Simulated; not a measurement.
**Fe_Si (Si site 1) (0) in a 96-atom cell of SiC (P6_3mc)**

Aim: the structure, spin and electronic states of Fe_Si (Si site 1) in SiC (P6_3mc) with charge 0. The model is a cell of 96 host atoms with 1 Si taken out and 1 Fe put in.

Program: an electronic-structure code. Level of theory: plane-wave PAW DFT, PBE; relaxation and single points of a defect supercell. Results are calculated unless marked as measured.

## (1) Starting point

The cell holds 96 atoms: 47 Si, 48 C and 1 Fe. Cell: a = 10.718 Å, b = 10.718 Å, c = 10.129 Å, α = 90.0°, β = 90.0°, γ = 120.0°. It derives from SiC (space group P6_3mc). Nearest the centre at fractional (0.500, 0.500, 0.500): Fe73 at 0.00 Å, C45 at 1.89 Å, C67 at 1.89 Å, C92 at 1.89 Å, C88 at 1.90 Å, Si50 at 3.09 Å, Si27 at 3.09 Å, Si2 at 3.09 Å.

The host's dielectric constants go in as inputs: (7.02, 7.02, 7.32) for the electrons alone, (10.34, 10.34, 11.03) with the ions, from a response run on this crystal (DFPT, PBE) at that run's own cell.

The cell's shortest repeat is 10.1 Å.

The run is spin-polarised, with the moment locked to 4 μB.

## (2) Geometry, PBE

Random displacements of about 0.05 Å break the site symmetry at the start, so that the relaxation can reach a distorted minimum if there is one. Forces are taken at the zone centre alone. The moment is locked at 4 μB to get this spin state; other moments, where tried, are runs of their own.

File q0_M4.relax_smeared/input.yaml:

```yaml
crystal:
  lattice:
    - [9.28237719, 5.35918297, 0.0]
    - [-9.28237719, 5.35918297, 0.0]
    - [0.0, 0.0, 10.12929976]
  atoms:
    - { symbol: Si, position: [0.0, 0.0, 0.49984705] }
    - { symbol: Si, position: [0.16666667, 0.33333333, 0.49984705] }
    - { symbol: Si, position: [0.33333333, 0.16666667, 0.49984705] }
[... 1 atom line left out ...]
    - { symbol: Si, position: [0.16666667, 0.16666667, 0.24990202] }
[... 3 atom lines left out ...]
    - { symbol: Si, position: [0.33333333, 0.33333333, 0.74990194] }
[... 4 atom lines left out ...]
    - { symbol: C, position: [0.16666667, 0.33333333, 0.18730022] }
    - { symbol: C, position: [0.33333333, 0.16666667, 0.18730022] }
[... 1 atom line left out ...]
    - { symbol: C, position: [0.16666667, 0.33333333, 0.68730009] }
    - { symbol: C, position: [0.33333333, 0.16666667, 0.68730009] }
    - { symbol: C, position: [0.0, 0.33333333, 0.43794092] }
    - { symbol: C, position: [0.16666667, 0.16666667, 0.43794092] }
    - { symbol: C, position: [0.33333333, 0.0, 0.43794092] }
[... 5 atom lines left out ...]
    - { symbol: Si, position: [0.33333333, 0.66666667, 0.49984705] }
[... 2 atom lines left out ...]
    - { symbol: Si, position: [0.33333333, 0.5, 0.24990202] }
[... 1 atom line left out ...]
    - { symbol: Si, position: [0.16666667, 0.5, 0.74990194] }
[... 6 atom lines left out ...]
    - { symbol: C, position: [0.33333333, 0.66666667, 0.18730022] }
[... 2 atom lines left out ...]
    - { symbol: C, position: [0.33333333, 0.66666667, 0.68730009] }
    - { symbol: C, position: [0.0, 0.83333333, 0.43794092] }
    - { symbol: C, position: [0.16666667, 0.66666667, 0.43794092] }
    - { symbol: C, position: [0.33333333, 0.5, 0.43794092] }
[... 4 atom lines left out ...]
    - { symbol: Si, position: [0.66666667, 0.33333333, 0.49984705] }
[... 1 atom line left out ...]
    - { symbol: Si, position: [0.5, 0.33333333, 0.24990202] }
[... 2 atom lines left out ...]
    - { symbol: Si, position: [0.5, 0.16666667, 0.74990194] }
[... 6 atom lines left out ...]
    - { symbol: C, position: [0.66666667, 0.33333333, 0.18730022] }
[... 2 atom lines left out ...]
    - { symbol: C, position: [0.66666667, 0.33333333, 0.68730009] }
[... 1 atom line left out ...]
    - { symbol: C, position: [0.5, 0.33333333, 0.43794092] }
    - { symbol: C, position: [0.66666667, 0.16666667, 0.43794092] }
    - { symbol: C, position: [0.83333333, 0.0, 0.43794092] }
[... 3 atom lines left out ...]
    - { symbol: Fe, position: [0.5, 0.5, 0.49984705], spin: 4.0 }
    - { symbol: Si, position: [0.66666667, 0.83333333, 0.49984705] }
    - { symbol: Si, position: [0.83333333, 0.66666667, 0.49984705] }
    - { symbol: Si, position: [0.5, 0.83333333, 0.24990202] }
    - { symbol: Si, position: [0.66666667, 0.66666667, 0.24990202] }
    - { symbol: Si, position: [0.83333333, 0.5, 0.24990202] }
    - { symbol: Si, position: [0.5, 0.66666667, 0.74990194] }
    - { symbol: Si, position: [0.66666667, 0.5, 0.74990194] }
    - { symbol: Si, position: [0.83333333, 0.83333333, 0.74990194] }
[... 3 atom lines left out ...]
    - { symbol: C, position: [0.5, 0.5, 0.18730022] }
    - { symbol: C, position: [0.66666667, 0.83333333, 0.18730022] }
    - { symbol: C, position: [0.83333333, 0.66666667, 0.18730022] }
    - { symbol: C, position: [0.5, 0.5, 0.68730009] }
    - { symbol: C, position: [0.66666667, 0.83333333, 0.68730009] }
    - { symbol: C, position: [0.83333333, 0.66666667, 0.68730009] }
    - { symbol: C, position: [0.5, 0.83333333, 0.43794092] }
    - { symbol: C, position: [0.66666667, 0.66666667, 0.43794092] }
    - { symbol: C, position: [0.83333333, 0.5, 0.43794092] }
[... 2 atom lines left out ...]
    - { symbol: C, position: [0.83333333, 0.83333333, 0.93794079] }
  host:
    repeats: [2, 2, 1]
    atoms:
      - { symbol: Si, position: [0.0, 0.0, 0.49984705] }
      - { symbol: Si, position: [0.33333333, 0.66666667, 0.49984705] }
      # ... 22 more atoms of the perfect host
basis:
  ecutwfc: 420
  xc_grid: 2
hamiltonian:
  xc: pbe
kpoints:
  mp_grid: { grid: [1, 1, 1] }
magnetization:
  spin_polarized: true
  initial_magnetization: 4
  spin_locking: { lock_magnetization: hard }
scf:
  occupations: { method: fermi_dirac, width: 0.01 }
  max_iter: 60
output:
  forces: true
  charged_corrections:
    epsilon: [7.02, 7.02, 7.32]
    static_epsilon: [10.34, 10.34, 11.03]
    defect_position: [0.5, 0.5, 0.499847]
relax:
  f_tol: 0.01
  max_steps: 80
  random_displacement: { amplitude: 0.05, seed: 3012 }
checkpoint:
  write: "../q0_M4.relax_smeared.run"
  compress: false
  write_wavefunctions: true
  write_every: 100000
```

Launch:

```
$ dft run input.yaml --threads 4 --pin off --max-ram 9420MiB --backend cpu --events-out ev --progress --plain --runs-dir out
```

Numbers of over 12 decimals in the logs are rounded to 6 here.

Log:

```text
[... repeated set-up lines and file paths are left out, and long positions are rounded to six places ...]
Engine: dft, aarch64-unknown-linux-gnu
Pseudopotentials: kind: paw
Pseudopotential: Si, paw, valence charge 4, recommended cutoff 420 eV (normal), Si.paw
Pseudopotential: C, paw, valence charge 4, recommended cutoff 420 eV (normal), C.paw
Pseudopotential: Fe, paw, valence charge 16, recommended cutoff 420 eV (normal), Fe.paw
Functional definition: PBE
  parameter kappa = 0.804
  parameter beta = 0.066725
  exchange = pbe_x(kappa = kappa, mu = beta*pi^2/3)
  correlation = pbe_c(beta = beta)
Crystal: 96 atoms, lattice volume = 1007.783 Å³
Basis set: ecut = 420 eV, 19671 PW (Γ), exchange–correlation on 144×144×144 points (8 copies of the dense FFT grid, shifted against one another)
Bands: 296, of which v1, the nominal top of the filled ones, is band 198 counted from 1 (197 counted from 0)
Symmetry: 1 space group operations
k-points: 1
Non-local potential: Si, projectors of the file, l = 0: 2, l = 1: 2, l = 2: 2
Non-local potential: C, projectors of the file, l = 0: 2, l = 1: 2, l = 2: 1
Non-local potential: Fe, projectors of the file, l = 0: 3, l = 1: 2, l = 2: 3, l = 3: 1
PAW form: soft (Blöchl's): semilocal exchange-correlation on the pseudo side does not see the compensation charge
PAW one-centre angular grid: Si, 110 points (default); XC on 64 Gauss nodes
PAW one-centre angular grid: C, 110 points (default); XC on 64 Gauss nodes
PAW one-centre angular grid: Fe, 590 points (default); XC on 64 Gauss nodes
Initial density: superposition of atomic densities (chi_scale 0.1, normalization cell, long waves kept (reshape's long-wave potential 0.22 eV rms))
Starting moments: Σ|m| = 4 μB on 1 of 96 sites
Initial wavefunctions: pseudopotential atomic-orbital guess
Functional: x = pbe(κ = 0.804, μ = 0.219515), c = pbe(β = 0.066725)
SCF iter   1: F=—  HF=-46504.973332 eV  |F-HF|=—  |Δ(HF+E_count)|=         —  Δρ=7.65e-2 (↑7.48e-2 ↓7.65e-2)  dr2=2.87e2  dr2_m=1.16e0  M=4.000 μB ∫|m|=4.250 μB  β_m=0.30  ethr=3.10e-3  ⟨swp⟩=6.0  Hψ=2665  notcnv=0  defer=46
preconditioner: auto → Resta (q_TF=auto, 2.335 Å⁻¹)  ε∞=4.3  [insulator: Δε(μ)=0.123 eV  Ē_g=12.666 eV  σ=0.010 eV  W_gap=1.00  n_scr=210 (ndim 8)  ℏωp=23.0 eV  f_vac=0.000  D(μ)=0.44/eV (n_scr^D=0)  ε∞_Penn≈4.3]
spin=Collinear: Resta preconditioning applied to the charge; magnetization (m = ρ↑ − ρ↓) channel mixes plain (no charge-response kernel on spin).
SCF iter   2: F=—  HF=-46445.190271 eV  |F-HF|=—  |Δ(HF+E_count)|=    5.98e1  Δρ=4.42e-2 (↑4.42e-2 ↓4.23e-2)  dr2=8.86e1  dr2_m=2.81e-1  M=4.000 μB ∫|m|=4.175 μB  β_m=0.46  ethr=3.10e-3  ⟨swp⟩=3.0  Hψ=1110  notcnv=0  defer=178
SCF iter   3: F=—  HF=-46436.827627 eV  |F-HF|=—  |Δ(HF+E_count)|=    8.36e0  Δρ=9.81e-2 (↑2.83e-2 ↓9.81e-2)  dr2=1.82e2  dr2_m=1.24e1  M=4.000 μB ∫|m|=4.016 μB  β_m=0.32  ethr=3.10e-3  ⟨swp⟩=3.5  Hψ=1333  notcnv=0  defer=178  recentre
SCF iter   4: F=—  HF=-46421.234889 eV  |F-HF|=—  |Δ(HF+E_count)|=    1.56e1  Δρ=1.42e-2 (↑1.42e-2 ↓1.33e-2)  dr2=5.08e0  dr2_m=3.81e-2  M=4.000 μB ∫|m|=4.154 μB  β_m=0.47  ethr=3.10e-3  ⟨swp⟩=3.5  Hψ=1130  notcnv=0  defer=178
SCF iter   5: F=—  HF=-46420.754409 eV  |F-HF|=—  |Δ(HF+E_count)|=   4.80e-1  Δρ=4.64e-3 (↑4.64e-3 ↓4.57e-3)  dr2=5.74e-1  dr2_m=1.12e-2  M=4.000 μB ∫|m|=4.173 μB  β_m=0.51  ethr=1.28e-3  ⟨swp⟩=2.5  Hψ=759  notcnv=0  defer=178
SCF iter   6: F=—  HF=-46420.779147 eV  |F-HF|=—  |Δ(HF+E_count)|=   2.47e-2  Δρ=1.54e-3 (↑1.54e-3 ↓1.12e-3)  dr2=6.13e-2  dr2_m=2.85e-3  M=4.000 μB ∫|m|=4.159 μB  β_m=0.55  ethr=1.45e-4  ⟨swp⟩=2.5  Hψ=660  notcnv=0  defer=178
SCF iter   7: F=—  HF=-46420.795293 eV  |F-HF|=—  |Δ(HF+E_count)|=   1.61e-2  Δρ=1.73e-3 (↑1.73e-3 ↓6.56e-4)  dr2=3.94e-2  dr2_m=6.59e-3  M=4.000 μB ∫|m|=4.187 μB  β_m=0.50  ethr=1.55e-5  ⟨swp⟩=2.5  Hψ=746  notcnv=0  defer=178
SCF iter   8: F=—  HF=-46420.797561 eV  |F-HF|=—  |Δ(HF+E_count)|=   2.27e-3  Δρ=3.97e-4 (↑3.97e-4 ↓3.70e-4)  dr2=3.31e-3  dr2_m=3.63e-4  M=4.000 μB ∫|m|=4.174 μB  β_m=0.72  ethr=9.94e-6  ⟨swp⟩=2.0  Hψ=693  notcnv=0  defer=178
SCF iter   9: F=—  HF=-46420.799960 eV  |F-HF|=—  |Δ(HF+E_count)|=   2.40e-3  Δρ=1.89e-4 (↑1.89e-4 ↓1.18e-4)  dr2=8.22e-4  dr2_m=5.50e-5  M=4.000 μB ∫|m|=4.175 μB  β_m=0.67  ethr=8.35e-7  ⟨swp⟩=2.0  Hψ=824  notcnv=0  defer=178
SCF iter  10: F=—  HF=-46420.800933 eV  |F-HF|=—  |Δ(HF+E_count)|=   9.73e-4  Δρ=6.82e-5 (↑6.82e-5 ↓2.94e-5)  dr2=6.79e-5  dr2_m=1.15e-5  M=4.000 μB ∫|m|=4.177 μB  β_m=0.73  ethr=2.08e-7  ⟨swp⟩=2.0  Hψ=803  notcnv=0  defer=178
SCF iter  11: F=—  HF=-46420.800959 eV  |F-HF|=—  |Δ(HF+E_count)|=   2.59e-5  Δρ=9.01e-5 (↑5.64e-5 ↓9.01e-5)  dr2=2.17e-4  dr2_m=5.56e-6  M=4.000 μB ∫|m|=4.177 μB  β_m=0.73  ethr=1.71e-8  ⟨swp⟩=2.0  Hψ=816  notcnv=0  defer=178
SCF iter  12: F=—  HF=-46420.800942 eV  |F-HF|=—  |Δ(HF+E_count)|=   1.66e-5  Δρ=3.76e-5 (↑3.76e-5 ↓8.59e-6)  dr2=1.54e-5  dr2_m=3.24e-6  M=4.000 μB ∫|m|=4.178 μB  β_m=0.75  ethr=1.71e-8  ⟨swp⟩=2.0  Hψ=903  notcnv=0  defer=178
SCF iter  13: F=—  HF=-46420.800943 eV  |F-HF|=—  |Δ(HF+E_count)|=   4.87e-7  Δρ=1.66e-5 (↑1.66e-5 ↓6.34e-6)  dr2=3.31e-6  dr2_m=7.40e-7  M=4.000 μB ∫|m|=4.178 μB  β_m=0.82  ethr=3.89e-9  ⟨swp⟩=2.0  Hψ=685  notcnv=0  defer=178
SCF iter  14: F=-46420.800942 eV  HF=-46420.800943 eV  |F-HF|=3.14e-7  |Δ(HF+E_count)|=  5.68e-10  Δρ=6.94e-6 (↑6.94e-6 ↓1.99e-6)  dr2=5.06e-7  dr2_m=1.25e-7  M=4.000 μB ∫|m|=4.178 μB  ethr=6.31e-10  ⟨swp⟩=3.0  Hψ=1391  notcnv=0
SCF 1 converged in 14 iterations: F = -46420.800942 eV  dr2 = 5.06e-7
  greatest PAW one-centre occupation: 1.001 electrons in one spin orbital (limit 2), on the Fe atom at site 72 (counted from 0), in its partial waves of l = 1
relax step   1: F+E_penalty+E_count = -46420.80094231 eV  Δ(F+E_penalty+E_count) = +0.000e0 eV  max|allowed force component| = 2.096e0 eV/Å  Δτ_max = 0.0000 Å  (14 SCF iters, dr2 threshold 2.50e-6 eV, accepted)
[... the SCF cycles and remarks between the steps are left out from here to the last step ...]
relax step   2: F+E_penalty+E_count = -46422.91644379 eV  Δ(F+E_penalty+E_count) = -2.116e0 eV  max|allowed force component| = 1.204e0 eV/Å  Δτ_max = 0.0624 Å  (7 SCF iters, dr2 threshold 1.00e-4 eV, accepted)
relax step   3: F+E_penalty+E_count = -46423.21614644 eV  Δ(F+E_penalty+E_count) = -2.997e-1 eV  max|allowed force component| = 1.403e0 eV/Å  Δτ_max = 0.2000 Å  (7 SCF iters, dr2 threshold 9.05e-5 eV, accepted)
relax step   4: F+E_penalty+E_count = -46423.71545085 eV  Δ(F+E_penalty+E_count) = -4.993e-1 eV  max|allowed force component| = 1.768e-1 eV/Å  Δτ_max = 0.1505 Å  (7 SCF iters, dr2 threshold 1.00e-4 eV, accepted)
relax step   5: F+E_penalty+E_count = -46423.72608512 eV  Δ(F+E_penalty+E_count) = -1.063e-2 eV  max|allowed force component| = 8.966e-2 eV/Å  Δτ_max = 0.0099 Å  (7 SCF iters, dr2 threshold 1.95e-6 eV, accepted)
relax step   6: F+E_penalty+E_count = -46423.72818854 eV  Δ(F+E_penalty+E_count) = -2.103e-3 eV  max|allowed force component| = 3.812e-2 eV/Å  Δτ_max = 0.0071 Å  (7 SCF iters, dr2 threshold 5.02e-7 eV, accepted)
relax step   7: F+E_penalty+E_count = -46423.72354556 eV  Δ(F+E_penalty+E_count) = +4.643e-3 eV  max|allowed force component| = 1.498e-1 eV/Å  Δτ_max = 0.0256 Å  (9 SCF iters, dr2 threshold 2.63e-7 eV, rejected (line search))
relax step   8: F+E_penalty+E_count = -46423.72843962 eV  Δ(F+E_penalty+E_count) = -2.511e-4 eV  max|allowed force component| = 3.963e-2 eV/Å  Δτ_max = 0.0109 Å  (9 SCF iters, accepted)
relax step   9: F+E_penalty+E_count = -46423.72876874 eV  Δ(F+E_penalty+E_count) = -3.291e-4 eV  max|allowed force component| = 6.400e-3 eV/Å  Δτ_max = 0.0054 Å  (7 SCF iters, dr2 threshold 2.84e-7 eV, accepted)
iter 1 solved again at ethr=3.68e-11 eV; its pass at ethr=3.10e-3 eV (dr2=1.46e-7 eV) is discarded
SCF iter   1: F=—  HF=-46423.728769 eV  |F-HF|=—  |Δ(HF+E_count)|=         —  Δρ=2.78e-6 (↑2.78e-6 ↓1.31e-6)  dr2=1.45e-7  dr2_m=1.86e-8  M=4.000 μB ∫|m|=4.225 μB  β_m=0.30  ethr=3.68e-11  ⟨swp⟩=1.0  Hψ=1648  notcnv=0  defer=184
SCF iter   2: F=-46423.728769 eV  HF=-46423.728769 eV  |F-HF|=4.87e-9  |Δ(HF+E_count)|=   1.08e-8  Δρ=1.35e-6 (↑1.35e-6 ↓1.03e-6)  dr2=2.70e-8  dr2_m=6.66e-9  M=4.000 μB ∫|m|=4.225 μB  ethr=2.53e-11  ⟨swp⟩=2.0  Hψ=1511  notcnv=0
SCF 10 converged in 2 iterations: F = -46423.728769 eV  dr2 = 2.70e-8
relax step  10: F+E_penalty+E_count = -46423.72876882 eV  Δ(F+E_penalty+E_count) = -7.598e-8 eV  max|allowed force component| = 6.351e-3 eV/Å  Δτ_max = 0.0000 Å  (2 SCF iters, accepted)
NSCF: frozen V_eff on 1 k-points
the band table was solved once a step of the walk had ended and its energy, with any forces and stress, was formed, with the checks that follow a solve (2761 applications of the Hamiltonian). They found nothing against the state; [...]
SCF converged after 2 iterations
Magnetization: 4.0000 μB (200.0000 up, 196.0000 down)
Absolute magnetization: 4.2289 μB (∫|ρ↑−ρ↓|, with the PAW one-centre terms)
Spin contamination: 0.1114 ħ² per cell (⟨S²⟩ above its minimum at these occupations)
Per-site moments (μB) at R_I (Å): [(0.000497423, 0.780933), (0.00854421, 0.774510), (0.00854083, 0.774434), [... 93 left out ...]
Free energy (F): -46423.728769 eV
Harris-Foulkes:  -46423.728769 eV  (|F-HF|=4.87e-9)
Internal energy: -46423.728738 eV  (E = F + TS)
E sigma→0 (E₀):  -46423.728753 eV
Entropy (-TS):   -0.000031 eV (-0.000 meV/atom)
Fermi energy:    10.224650 (↑ 10.224650, ↓ 9.916568) eV
--- Per-component energies (eV) ---
  E_band       = 965.839432
  E_kinetic    = 6781.467154
  E_local      = -9062.251367  (includes V_loc(G=0)·N_el)
  E_nonlocal   = 2673.698703
  E_hartree    = 3320.567718
  E_xc         = -5111.455923
  E_vxc        = -5334.658276  (∫ρ·V_xc dr)
  E_paw        = -30229.985333  (= ΣΔE_a)
  E_vpaw       = -733.555881  (= ΣTr[D̂ρ^β])
  E_aug_tail   = 0.001415  (compensation charges beyond the density's cutoff)
  E_ewald      = -14795.771106
  E_smearing   = -0.000031  (= −TS)
  E_closure    = 0.000000  (closes the sum)
  Σ components = -46423.728769   (vs F -46423.728769, Δ=0.00e0)
--- Forces (eV/Å), atoms counted from 1 ---
  atom   1  Si    -0.00029881     0.00067401     0.00059602
  atom   2  Si    -0.00159801    -0.00011541     0.00170142
  [... 24 atoms left out ...]
  atom  27  Si    -0.00182448    -0.00180931     0.00061409
  [... 17 atoms left out ...]
  atom  45  C      0.00296270     0.00331466    -0.00320169
  [... 4 atoms left out ...]
  atom  50  Si    -0.00012179    -0.00080942     0.00117600
  [... 16 atoms left out ...]
  atom  67  C     -0.00141353     0.00635091    -0.00326073
  [... 5 atoms left out ...]
  atom  73  Fe    -0.00122822    -0.00273509     0.00264758
  atom  74  Si    -0.00220257     0.00170495     0.00285574
  atom  75  Si     0.00052813     0.00127547     0.00352235
  [... 12 atoms left out ...]
  atom  88  C      0.00191566     0.00038595     0.00017172
  [... 3 atoms left out ...]
  atom  92  C      0.00281014    -0.00409134    -0.00442658
  [... 4 atoms left out ...]
  max |Σ_I F_I| component: 3.09e-5 eV/Å
--- Band table (eV) ---
  k-point 0 ↑: bands = ["-79.5428", "-45.6753", "-45.5451", "-45.4763", [... 288 left out ...] "17.4589", "17.4601", "17.4787", "17.5197"]
  k-point 0 ↓: bands = ["-76.2064", "-42.5118", "-42.3540", "-42.0587", [... 288 left out ...] "17.4708", "17.4715", "17.4893", "17.5355"]
--- Relaxed structure (10 steps of the walk, 9 accepted, 0 SCFs on fresh bases) ---
  F+E_penalty+E_count = -46423.72876882 eV   max|allowed force component| = 6.351e-3 eV/Å
  atoms:
    - { symbol: Si, position: [-3.525566183560738e-5, -0.000414, 0.499489] }
    - { symbol: Si, position: [0.166569, 0.332836, 0.500505] }
    [... 24 atoms left out ...]
    - { symbol: Si, position: [0.332920, 0.668117, 0.499611] }
    [... 17 atoms left out ...]
    - { symbol: C, position: [0.327081, 0.501634, 0.437692] }
    [... 4 atoms left out ...]
    - { symbol: Si, position: [0.668483, 0.332526, 0.499603] }
    [... 16 atoms left out ...]
    - { symbol: C, position: [0.501991, 0.326676, 0.437682] }
    [... 5 atoms left out ...]
    - { symbol: Fe, position: [0.500290, 0.499901, 0.499109] }
    - { symbol: Si, position: [0.666470, 0.833060, 0.498334] }
    - { symbol: Si, position: [0.833425, 0.666080, 0.498327] }
    [... 12 atoms left out ...]
    - { symbol: C, position: [0.496335, 0.495975, 0.692305] }
    [... 3 atoms left out ...]
    - { symbol: C, position: [0.674176, 0.673816, 0.432885] }
    [... 4 atoms left out ...]
```

The job ended after 4.3 min (4 threads of Arm Neoverse N1, shared host; peak memory 2 GiB).

Relaxation path:

```
step  energy less that of the first step (eV)  largest force component (eV/Å)
   1                                   0.0000                          2.0964
   2                                  -2.1155                          1.2036
   3                                  -2.4152                          1.4033
   4                                  -2.9145                          0.1768
   5                                  -2.9251                          0.0897
   6                                  -2.9272                          0.0381
   7                                  -2.9226                          0.1498
   8                                  -2.9275                          0.0396
   9                                  -2.9278                          0.0064
  10                                  -2.9278                          0.0064
```

Relaxation step 7 was tried and not accepted.

The atoms that moved most (Å, from the sites as typed, ahead of the random displacement, the mean shift of all atoms taken out):

```
atom      dx      dy      dz  length
 C92   0.000   0.080  -0.045   0.091
 C67   0.077  -0.024   0.004   0.081
 C45  -0.077  -0.024   0.004   0.080
 C88   0.000  -0.040   0.057   0.070
 Si9   0.000  -0.033   0.005   0.033
Si79  -0.017  -0.004  -0.018   0.025
Si80   0.017  -0.004  -0.018   0.025
Si27  -0.021   0.007   0.004   0.022
```

The largest force component ends at 0.0064 eV/Å, within the tolerance of 0.01 eV/Å. The energy fell by 2.93 eV, counted from the randomly displaced start.

Neighbours of Fe73 at the end:

```
atom  distance (Å)
 C88         1.957
 C45         1.967
 C67         1.967
 C92         1.981
Si75         3.092
Si74         3.093
Si80         3.093
Si79         3.093
Si52         3.095
Si30         3.095
 Si2         3.098
 Si3         3.098
Si50         3.115
Si27         3.115
Si77         3.117
 Si9         3.124
```

[end of part 1 of 2]

[Logs are printed without paths, hosts, clocks, repeated set-up lines and the standing remarks that a program may print on its own settings, such as how far it seeks lower states.]

[Hosts, paths, dates, database ids (printed as entryN), source tags and the programs' standing remarks are cut or masked in the printed files.]

[A defect's name tells the site on which it was built; relaxed atoms can leave that site.]

[For some hosts the program warned that the k-mesh of the response run may be too coarse for force constants and the static dielectric constant; such warnings are not shown here.]
